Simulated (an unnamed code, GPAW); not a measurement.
# Dielectric function and optical constants of GaO (model structure), part 2 of 2

Aim: the dielectric function of GaO (model structure), and the optical constants that follow from it. The structure is a model built here, which may or may not match a known phase. It was built so: All S replaced by O in the R-3m structure of GaS. The cell is first relaxed with the unnamed code.

GPAW 26.7.0; DFT, LDA, plane-wave PAW (GPAW data sets), scalar-relativistic, RPA, optical limit.

So far: Set-up; Relaxation.

## (3) Ground state

First the ground state: is it a metal or has it a gap?

This step: DFT, LDA, plane-wave PAW (GPAW data sets), scalar-relativistic, ground state (GPAW 26.7.0).

gs.py reads:

```python
from ase import Atoms
from ase.dft.bandgap import bandgap
from gpaw import GPAW, PW, FermiDirac

atoms = Atoms(['Ga', 'Ga', 'O', 'O'],
              cell=[[1.53017598, 0.88344751, 6.06866107],
                    [-1.53017598, 0.88344751, 6.06866107],
                    [0.00000000, -1.76689503, 6.06866107]],
              scaled_positions=[[0.06731633, 0.06731633, 0.06731633],
                                [0.93268367, 0.93268367, 0.93268367],
                                [0.77193253, 0.77193253, 0.77193253],
                                [0.22806747, 0.22806747, 0.22806747]],
              pbc=[True, True, True])
atoms.calc = GPAW(mode=PW(400), xc='LDA', kpts={'size': (8, 8, 8), 'gamma': True},
                  occupations=FermiDirac(0.05), maxiter=150, txt='gs.txt')
print('energy (eV)', atoms.get_potential_energy())
print('Fermi level (eV)', atoms.calc.get_fermi_level())
print('valence electrons', atoms.calc.get_number_of_electrons())
print('gap (eV)', bandgap(atoms.calc, output=None)[0])
print('direct gap (eV)', bandgap(atoms.calc, direct=True, output=None)[0])
atoms.calc.write('gs.gpw')
```

Started as:

```sh
$ OMP_NUM_THREADS=1 python gs.py
```

Numbers of over 12 decimals in the logs are rounded to 6 here.

The program printed:

```text
__  _  _
 | _ |_)|_||  |
 |__||  | ||/\| - 26.7.0

Versions:
  Python: 3.12.14
  ASE:    3.29.0
  Numpy:  2.5.5
  Scipy:  1.18.1
  Libxc:  7.0.0

Input parameters:
  mode=PW(ecut=400.0),
  kpts=MonkhorstPack(size=(8, 8, 8), gamma=True),
  maxiter=150,
  occupations=Occupations(name='fermi-dirac', width=0.05, fixmagmom=False),
  xc=XC(name='LDA')

Diagonalizing LCAO Hamiltonian
Converting LCAO to pw mode

       Ga

       O

       O

       Ga

Atoms  # Å, Bohr magnetons
|   | symbol |         x |         y |         z |    initial magnetic moments |
| 0 |     Ga | -0.000000 | -0.000000 |  1.225560 | ( 0.0000,  0.0000,  0.0000) |
| 1 |     Ga | -0.000000 | -0.000000 | 16.980423 | ( 0.0000,  0.0000,  0.0000) |
| 2 |      O |  0.000000 | -0.000000 | 14.053791 | ( 0.0000,  0.0000,  0.0000) |
| 3 |      O |  0.000000 | -0.000000 |  4.152193 | ( 0.0000,  0.0000,  0.0000) |

Unit cell  # Å
| periodic |         x |         y |        z |  lengths |    angles |
|      yes |  1.530176 |  0.883448 | 6.068661 | 6.320646 | 28.020055 |
|      yes | -1.530176 |  0.883448 | 6.068661 | 6.320646 | 28.020055 |
|      yes |  0.000000 | -1.766895 | 6.068661 | 6.320646 | 28.020055 |

Number of symmetries: 4
Symmetry operations  # r_c * U_cc + t_c -> r_c
|   | kind |            matrix            |
| 0 |  E   |  1, 0, 0,  0, 1, 0,  0, 0, 1 |
| 1 |  σ   |  0, 1, 0,  1, 0, 0,  0, 0, 1 |
| 2 |  C2  |  0,-1, 0, -1, 0, 0,  0, 0,-1 |
| 3 |  i   | -1, 0, 0,  0,-1, 0,  0, 0,-1 |

BZ-sampling:
  Number of BZ points: 512
  Number of IBZ points: 150

  Monkhorst-Pack size: [8, 8, 8]
  Monkhorst-Pack shift: [0.0625, 0.0625, 0.0625]

K-points  # in reciprocal-cell coordinates
|     |                                coordinates |     weight |
|   0 | (  0.00000000,   0.00000000,   0.00000000) | 0.00195312 |
|   1 | (  0.00000000,   0.00000000,   0.12500000) | 0.00390625 |
|   2 | (  0.00000000,   0.00000000,   0.25000000) | 0.00390625 |
|   3 | (  0.00000000,   0.00000000,   0.37500000) | 0.00390625 |
|   4 | (  0.00000000,   0.00000000,   0.50000000) | 0.00195312 |
|   5 | (  0.12500000,  -0.12500000,   0.00000000) | 0.00390625 |
|   6 | (  0.12500000,  -0.12500000,   0.12500000) | 0.00781250 |
|   7 | (  0.12500000,  -0.12500000,   0.25000000) | 0.00781250 |
|   8 | (  0.12500000,  -0.12500000,   0.37500000) | 0.00781250 |
|   9 | (  0.12500000,  -0.12500000,   0.50000000) | 0.00390625 |
| ... |                                            |            |
| 149 | (  0.50000000,   0.50000000,   0.50000000) | 0.00195312 |

Plane wave coefficients: 908
Cutoff: 400.0 eV

Spin-components: 1 (collinear spins)
Bands:           15
Projectors:      20
Spin-degeneracy: 2
Datatype:        complex128

Parallelization:
  kpt:    1
  domain: 1
  band:   1

Density:
  Valence electrons: 18.0
  Components: 1
  Grid points: [30 30 30]
  Charge: 0.0  # |e|

Potential:
  Grid points: [30 30 30]

species:
  Ga:
    name:    Gallium
    id:
    Z:       31.0
    valence: 3
    core:    28
    charge:  0.0  # [|e|]
    compensation charges:
      type: gauss
      rc: 0.37  # [Å]
      lmax: 2
    cutoffs:
      filter: 2.06  # [Å]
      core: 4.17  # [Å]
    projectors
    | kind |    occ | energy [eV] | rcut [Å] |
    |   4s |  2.000 |      -9.167 |    1.164 |
    |   4p |  1.000 |      -2.734 |    1.164 |
    |    s |        |      18.045 |    1.164 |
    |    p |        |      24.478 |    1.164 |
    |    d |        |       0.000 |    1.164 |

    Using partial waves for Ga as LCAO basis

  O:
    name:    Oxygen
    id:
    Z:       8.0
    valence: 6
    core:    2
    charge:  0.0  # [|e|]
    compensation charges:
      type: gauss
      rc: 0.21  # [Å]
      lmax: 2
    cutoffs:
      filter: 1.17  # [Å]
      core: 0.83  # [Å]
    projectors
    | kind |    occ | energy [eV] | rcut [Å] |
    |   2s |  2.000 |     -23.752 |    0.688 |
    |   2p |  4.000 |      -9.195 |    0.598 |
    |    s |        |       3.459 |    0.688 |
    |    p |        |      18.016 |    0.598 |
    |    d |        |       0.000 |    0.619 |

    Using partial waves for O as LCAO basis

Reference energy: -109671.928342  # eV

eigensolver:
  PPCG
  Converge bands: occupied
  niter=2

density mixing:
  MSR1-Mixer
  Pratt-step length: 0.05
  Maximum mixing coefficient: 0.75
  Old densities: 10
  SVD Regularization: 0.005
  Good broyden scale: 1.0
  Trust region scale: 1.0
  Backstep threshold: 4.0
  History deletion threshold: 6.0
  Fourier metric: weight=20.0, sigma=0.015

occupation numbers:
  Fermi-Dirac:
    width: 0.0500  # eV

poisson solver:
  ecut: 3200.0  # eV

xc functional:
  name: None

convergence criteria:
- Maximum [total energy] change in last 3 cyles: 0.0005 eV / valence electron
- Maximum integral of absolute [dens]ity change: 0.0001 electrons / valence electron
- Maximum integral of absolute [eigenst]ate change: 4e-08 eV^2 / valence electron
maximum number of iterations: 150

SCF iterations
|iter     |      energy | eigst |  dens |
|iter:   1||  -23.155925 | -0.16 |       |
|iter:   2||  -22.604468 | -1.86 | -0.74 |
|iter:   3||  -21.158089 | -0.88 | -0.79 |
|iter:   4||  -21.095376 | -2.74 | -1.28 |
|iter:   5||  -21.075707 | -2.96 | -1.58 |
|iter:   6||  -21.075641 | -4.62 | -2.61 |
|iter:   7||  -21.075651c| -5.92 | -3.02 |
|iter:   8||  -21.075651c| -7.42c| -3.95 |
|iter:   9||  -21.075651c| -8.03c| -4.61c|

Converged in 9 steps
Energy contributions relative to reference atoms: (reference = -109671.928342)

Energy contributions:
  Kinetic:          45.826767
  Coulomb:         -35.992166
  Zero:             -0.035185
  External:          0.000000
  Xc:              -30.875064
  Entropy:          -0.000005
  Spinorbit:         0.000000
  ----------------------------
  Free energy:     -21.075653
  Extrapolated:    -21.075651

dipole moment: (-0.000000, 0.000000, -0.000265)  # |e|*Ang

Fermi level: 5.678
Eigenvalues  # (at kpt = [0.000, 0.000, 0.000])
| band index |      eig [eV] | occ [0-2] |
|          0 |       -14.411 |     2.000 |
|          1 |       -13.780 |     2.000 |
|          2 |        -2.300 |     2.000 |
|          3 |         1.845 |     2.000 |
|          4 |         2.454 |     2.000 |
|          5 |         2.454 |     2.000 |
|          6 |         2.672 |     2.000 |
|          7 |         2.672 |     2.000 |
|          8 |         3.218 |     2.000 |
|          9 |         7.500 |     0.000 |
|         10 |         9.662 |     0.000 |
|         11 |        14.584 |     0.000 |
|         12 |        15.185 |     0.000 |
|         13 |        15.185 |     0.000 |
|         14 |        17.325 |     0.000 |

Gap: 0.705 eV
Transition (v -> c):
  (s=0, k=149, n=8, [0.50, 0.50, 0.50]) -> (s=0, k=149, n=9, [0.50, 0.50, 0.50])
No difference between direct/indirect transitions

--- standard output ---
energy (eV) -21.075651
Fermi level (eV) 5.678142
valence electrons 18.0
gap (eV) 0.705185
direct gap (eV) 0.705185
```

Numbers from this step:

| Item | Value |
| --- | --- |
| energy | -21.08 eV |
| Fermi energy | 5.678 eV |
| gap on the k-mesh | 0.7052 eV |
| direct gap on the mesh | 0.7052 eV |
| electrons | 18 |

There is a gap, 0.71 eV on this mesh (points off the mesh can give less), so no carriers' term is needed.

## (4) Bands for the response

The response needs many more empty bands than the density does.

This step: DFT, LDA, plane-wave PAW (GPAW data sets), scalar-relativistic, bands at fixed density (GPAW 26.7.0).

nscf.py reads:

```python
from ase.dft.bandgap import bandgap
from gpaw import GPAW, FermiDirac

calc = GPAW('gs.gpw').fixed_density(kpts={'size': (10, 10, 10), 'gamma': True}, nbands=41, convergence={'bands': 35},
                                    occupations=FermiDirac(0.001), txt='nscf.txt')
print('gap (eV)', bandgap(calc, output=None)[0])
print('direct gap (eV)', bandgap(calc, direct=True, output=None)[0])
print('top band over the Fermi level (eV)', min(calc.get_eigenvalues(kpt=k)[34] for k in range(len(calc.get_ibz_k_points()))) - calc.get_fermi_level())
calc.write('full.gpw', mode='all')
```

Started as:

```sh
$ OMP_NUM_THREADS=1 python nscf.py
```

The program printed:

```text
Diagonalizing LCAO Hamiltonian
Converting LCAO to pw mode
convergence criteria:
- Maximum integral of absolute [eigenst]ate change: 4e-08 eV^2 / valence electron
maximum number of iterations: 150

SCF iterations
|iter     |      energy | eigst |  dens |
|iter:   1||             | +3.24 |       |
|iter:   2||             | +1.69 |       |
|iter:   3||             | +0.55 |       |
|iter:   4||             | -0.63 |       |
|iter:   5||             | -1.77 |       |
|iter:   6||             | -2.92 |       |
|iter:   7||             | -4.02 |       |
|iter:   8||             | -5.14 |       |
|iter:   9||             | -6.25 |       |
|iter:  10||             | -7.15 |       |
|iter:  11||             | -7.71c|       |
SCF steps: 11
  __  _  _
 | _ |_)|_||  |
 |__||  | ||/\| - 26.7.0

Versions:
  Python: 3.12.14
  ASE:    3.29.0
  Numpy:  2.5.5
  Scipy:  1.18.1
  Libxc:  7.0.0

Input parameters:
  mode=PW(ecut=400.0),
  convergence={'bands': 35},
  gpts=array([30, 30, 30]),
  kpts=MonkhorstPack(size=(10, 10, 10), gamma=True),
  maxiter=150,
  nbands=41,
  occupations=Occupations(name='fermi-dirac', width=0.001, fixmagmom=False),
  parallel={},
  xc=XC(name='LDA')

--- standard output ---
gap (eV) 0.705185
direct gap (eV) 0.705185
top band over the Fermi level (eV) 27.558533
```

## (5) Dielectric function, RPA

Transitions between filled and empty bands, summed over the zone, give the optical response, so mesh, band count and broadening shape it.

The induced potential is part of this response.

This step: DFT, LDA, plane-wave PAW (GPAW data sets), scalar-relativistic, RPA, optical limit (GPAW 26.7.0).

df.py reads:

```python
from gpaw.response.df import DielectricFunction

df = DielectricFunction('full.gpw', frequencies={'type': 'nonlinear', 'domega0': 0.03, 'omega2': 8},
                        ecut=50,
                        eta=0.2,
                        nbands=35,
                        txt='df.txt')
for direction in ['x', 'z']:
    df.get_dielectric_function(xc='RPA', direction=direction, filename=f'df_{direction}.csv')
```

Started as:

```sh
$ OMP_NUM_THREADS=1 python df.py
```

The program printed:

```text
Using integrator: PointIntegrator
NonLinearFrequencyDescriptor(from 0.000 to 50.231 eV, 466 points)
Nonperiodic BCs:  [False False False]
Using integrator: PointIntegrator
NonLinearFrequencyDescriptor(from 0.000 to 50.231 eV, 466 points)
Nonperiodic BCs:  [False False False]

Calculating chi0 body with:
    Ground state adapter containing:
    Number of spins: 1
    Number of kpoints: 1000
    Number of irreducible kpoints: 282
    Number of completely occupied states: 9
    Number of partially occupied states: 9

    Linear response parametrization:
    q_c: [0.0, 0.0, 0.0]
    Number of frequency points: 466
    Planewave cutoff: 50.0
    Number of bands: 35
    Number of planewaves: 37
    Broadening (eta): 0.2

Integrating chi0 body.

Symmetries of q_c:
    Direct symmetries (Uq -> q): 4
    Indirect symmetries (TUq -> q): 0
In total 4 allowed symmetries.

282 groups of equivalent kpoints. 71.8% reduction.

Integral kind: spectral function

Calculating chi0 optical extensions with:
    Ground state adapter containing:
    Number of spins: 1
    Number of kpoints: 1000
    Number of irreducible kpoints: 282
    Number of completely occupied states: 9
    Number of partially occupied states: 9

    Linear response parametrization:
    Number of frequency points: 466
    Planewave cutoff: 50.0
    Number of bands: 35
    Number of planewaves: 37
    Broadening (eta): 0.2
Integrating chi0 head and wings.

Symmetries of q_c:
    Direct symmetries (Uq -> q): 4
    Indirect symmetries (TUq -> q): 0
In total 4 allowed symmetries.

282 groups of equivalent kpoints. 71.8% reduction.

Integral kind: spectral function wings
```

This step gave:

- electronic dielectric constant ε∞, mean over x, y and z (by symmetry where fewer were run): 5.756

The Im ε has structure finer than the step of the table below, so its rows give means over 1 eV, whole bins alone (the curve runs from 0 to 19.9 eV). Peaks (eV: height): E ∥ x 4.1: 5.35, 7.0: 4.38, 9.0: 4.28, 10.2: 4.73; E ∥ z 0.7: 2.23, 1.6: 3.65, 2.7: 2.13, 4.2: 2.32, 5.7: 4.03, 7.4: 4.86, 11.9: 5.21.

Sum at mesh points, not converged in k; values under the direct gap are tails of Lorentzian lines. Im ε against photon energy; means over each step:

```csv
photon energy (eV),E ∥ x,E ∥ z
1,0.0944,1.83
2,0.365,2.00
3,1.91,1.80
4,4.81,1.91
5,3.90,2.22
6,3.97,3.49
7,4.19,3.76
8,3.87,2.84
9,3.97,2.03
10,4.28,2.96
11,3.27,4.05
12,2.21,4.58
13,2.03,2.40
14,2.10,1.45
15,1.83,1.33
16,1.21,0.730
17,1.03,0.745
18,0.948,0.554
19,0.654,0.547
```

The reflectivity at normal incidence has structure finer than the step of the table below, so its rows give means over 1 eV, whole bins alone (the curve runs from 0 to 19.9 eV). Peaks (eV: height): E ∥ x 4.0: 25.5, 7.0: 21.6, 9.0: 23.0, 10.7: 32.9, 16.0: 30.0, 18.4: 24.6; E ∥ z 0.6: 20.9, 1.5: 21.4, 5.6: 20.6, 7.6: 24.9, 12.4: 40.1, 15.3: 34.4.

Sum at mesh points, not converged in k. The reflectivity at normal incidence by photon energy; means over each step:

```csv
photon energy (eV),E ∥ x (%),E ∥ z (%)
1,16.3,19.1
2,18.0,14.8
3,22.8,13.6
4,24.6,14.7
5,19.8,16.1
6,20.1,18.2
7,20.9,19.2
8,20.1,16.9
9,21.6,10.7
10,24.1,15.6
11,30.6,21.3
12,23.4,32.3
13,18.9,35.1
14,20.8,30.6
15,24.7,30.4
16,28.2,25.1
17,19.0,16.4
18,23.0,13.7
19,20.4,6.92
```

Sum at mesh points, not converged in k; values under the direct gap are tails of Lorentzian lines. The Im ε, E ∥ x by photon energy; read off at these points:

```csv
photon energy (eV),without local fields,with local fields
0.00,0,0
0.50,0.0394,0.0342
1.00,0.0929,0.0811
1.50,0.238,0.216
2.00,0.421,0.377
2.50,0.640,0.532
3.00,2.03,1.52
3.50,5.20,3.92
4.00,5.99,5.19
4.11,5.88,5.35
4.50,4.74,4.70
5.00,3.98,4.05
5.50,3.59,3.54
6.00,4.27,4.18
6.50,4.20,4.02
7.00,4.60,4.37
7.50,4.40,4.08
8.00,4.06,3.66
8.50,4.32,3.92
9.00,4.70,4.25
9.50,4.03,3.58
10.00,5.12,4.52
10.10,5.27,4.71
10.17,5.22,4.73
10.50,4.96,4.65
11.00,3.14,3.14
11.50,2.57,2.51
12.00,2.26,2.14
12.50,2.26,1.98
13.00,2.25,2.02
13.50,2.28,2.07
14.00,2.24,2.14
14.50,2.02,1.98
15.00,1.79,1.84
15.50,1.46,1.58
16.00,1.12,1.21
16.50,0.915,0.924
17.00,1.03,1.03
17.50,1.05,1.13
18.00,0.826,0.952
18.50,0.651,0.743
19.00,0.581,0.648
19.50,0.563,0.613
```

The loss function −Im 1/ε at q → 0 has structure finer than the step of the table below, so its rows give means over 0.5 eV, whole bins alone (the curve runs from 0 to 19.9 eV). Peaks (eV: height): E ∥ x 19.33: 1.64; E ∥ z 18.16: 1.77.

Sum at mesh points, not converged in k; values under the direct gap are tails of Lorentzian lines. Table of loss function −Im 1/ε at q → 0 by energy loss; means over each step:

```csv
energy loss (eV),E ∥ x,E ∥ z
0.5,0.00118,0.0263
1.0,0.00272,0.0425
1.5,0.00618,0.0879
2.0,0.00983,0.0864
2.5,0.0127,0.0782
3.0,0.0254,0.105
3.5,0.0580,0.0709
4.0,0.0887,0.0892
4.5,0.129,0.102
5.0,0.138,0.0753
5.5,0.136,0.107
6.0,0.140,0.159
6.5,0.157,0.159
7.0,0.168,0.156
7.5,0.191,0.198
8.0,0.207,0.344
8.5,0.204,0.299
9.0,0.215,0.227
9.5,0.242,0.195
10.0,0.206,0.168
10.5,0.221,0.186
11.0,0.302,0.207
11.5,0.391,0.208
12.0,0.455,0.195
12.5,0.494,0.260
13.0,0.491,0.350
13.5,0.479,0.409
14.0,0.470,0.606
14.5,0.499,0.647
15.0,0.524,0.598
15.5,0.575,0.865
16.0,0.710,1.32
16.5,0.990,1.36
17.0,0.964,1.31
17.5,0.898,1.49
18.0,1.00,1.72
18.5,1.26,1.51
19.0,1.53,1.20
19.5,1.61,1.09
```

At chosen wavelengths:

```csv
wavelength (nm),n x,k x,R (%) x,1/α x,n z,k z,R (%) z,1/α z
1064,2.37,0.022,16.5,3.8 µm,2.48,0.266,18.5,318 nm
800,2.41,0.049,17.1,1.3 µm,2.33,0.784,20.3,81 nm
633,2.46,0.072,17.9,697 nm,2.03,0.381,12.9,132 nm
450,2.69,0.157,21.1,228 nm,2.10,0.504,14.9,71 nm
405,2.86,0.321,23.7,100 nm,1.98,0.481,13.1,67 nm
365,2.81,0.661,24.8,44 nm,2.00,0.313,12.1,93 nm
248,2.15,0.941,20.4,21 nm,2.25,0.440,16.4,45 nm
```

Below the direct gap, k and the depth come from the tails of the Lorentzian lines, not from transitions.

Rows near the edge hang on the gap, which this functional as a rule makes too small, and phonon-assisted absorption is left out.

## (6) What came out

- electronic dielectric constant ε∞, mean over x, y and z (by symmetry where fewer were run) (RPA): 5.76

At this level (LDA, RPA) GaO has a mean ε∞ = 5.76 and n = 2.34 at 1550 nm (E ∥ x). The cell shrank by 9.3 % in volume. On the mesh the gap is 0.71 eV and the least direct gap 0.71 eV. Local fields change the static value along x from 5.76 to 5.35 (-7 %). The static values by axis are 5.35 (x), 6.56 (z). Excitons and phonon-assisted transitions are missing; LDA gaps are as a rule too small, which pulls the onset down and ε∞ up. In this version of GPAW the matrix elements of the optical limit are incomplete, which can lower ε − 1 by up to a tenth where first-row anions or d states rule, and shift it by more in d metals. The sum runs over mesh points 0.24 Å⁻¹ apart with no interpolation, so peaks are partly noise of the mesh; over so small a direct gap single mesh points weigh heavily, so ε∞, n and their changes from run to run can be far off.

[Machine, clock and banner lines and Python warnings are left out of the logs.]

[Logs are printed without paths, hosts, clocks, repeated set-up lines and the standing remarks that a program may print on its own settings, such as how far it seeks lower states.]

[Hosts, paths, dates, database ids (printed as entryN), source tags and the programs' standing remarks are cut or masked in the printed files.]
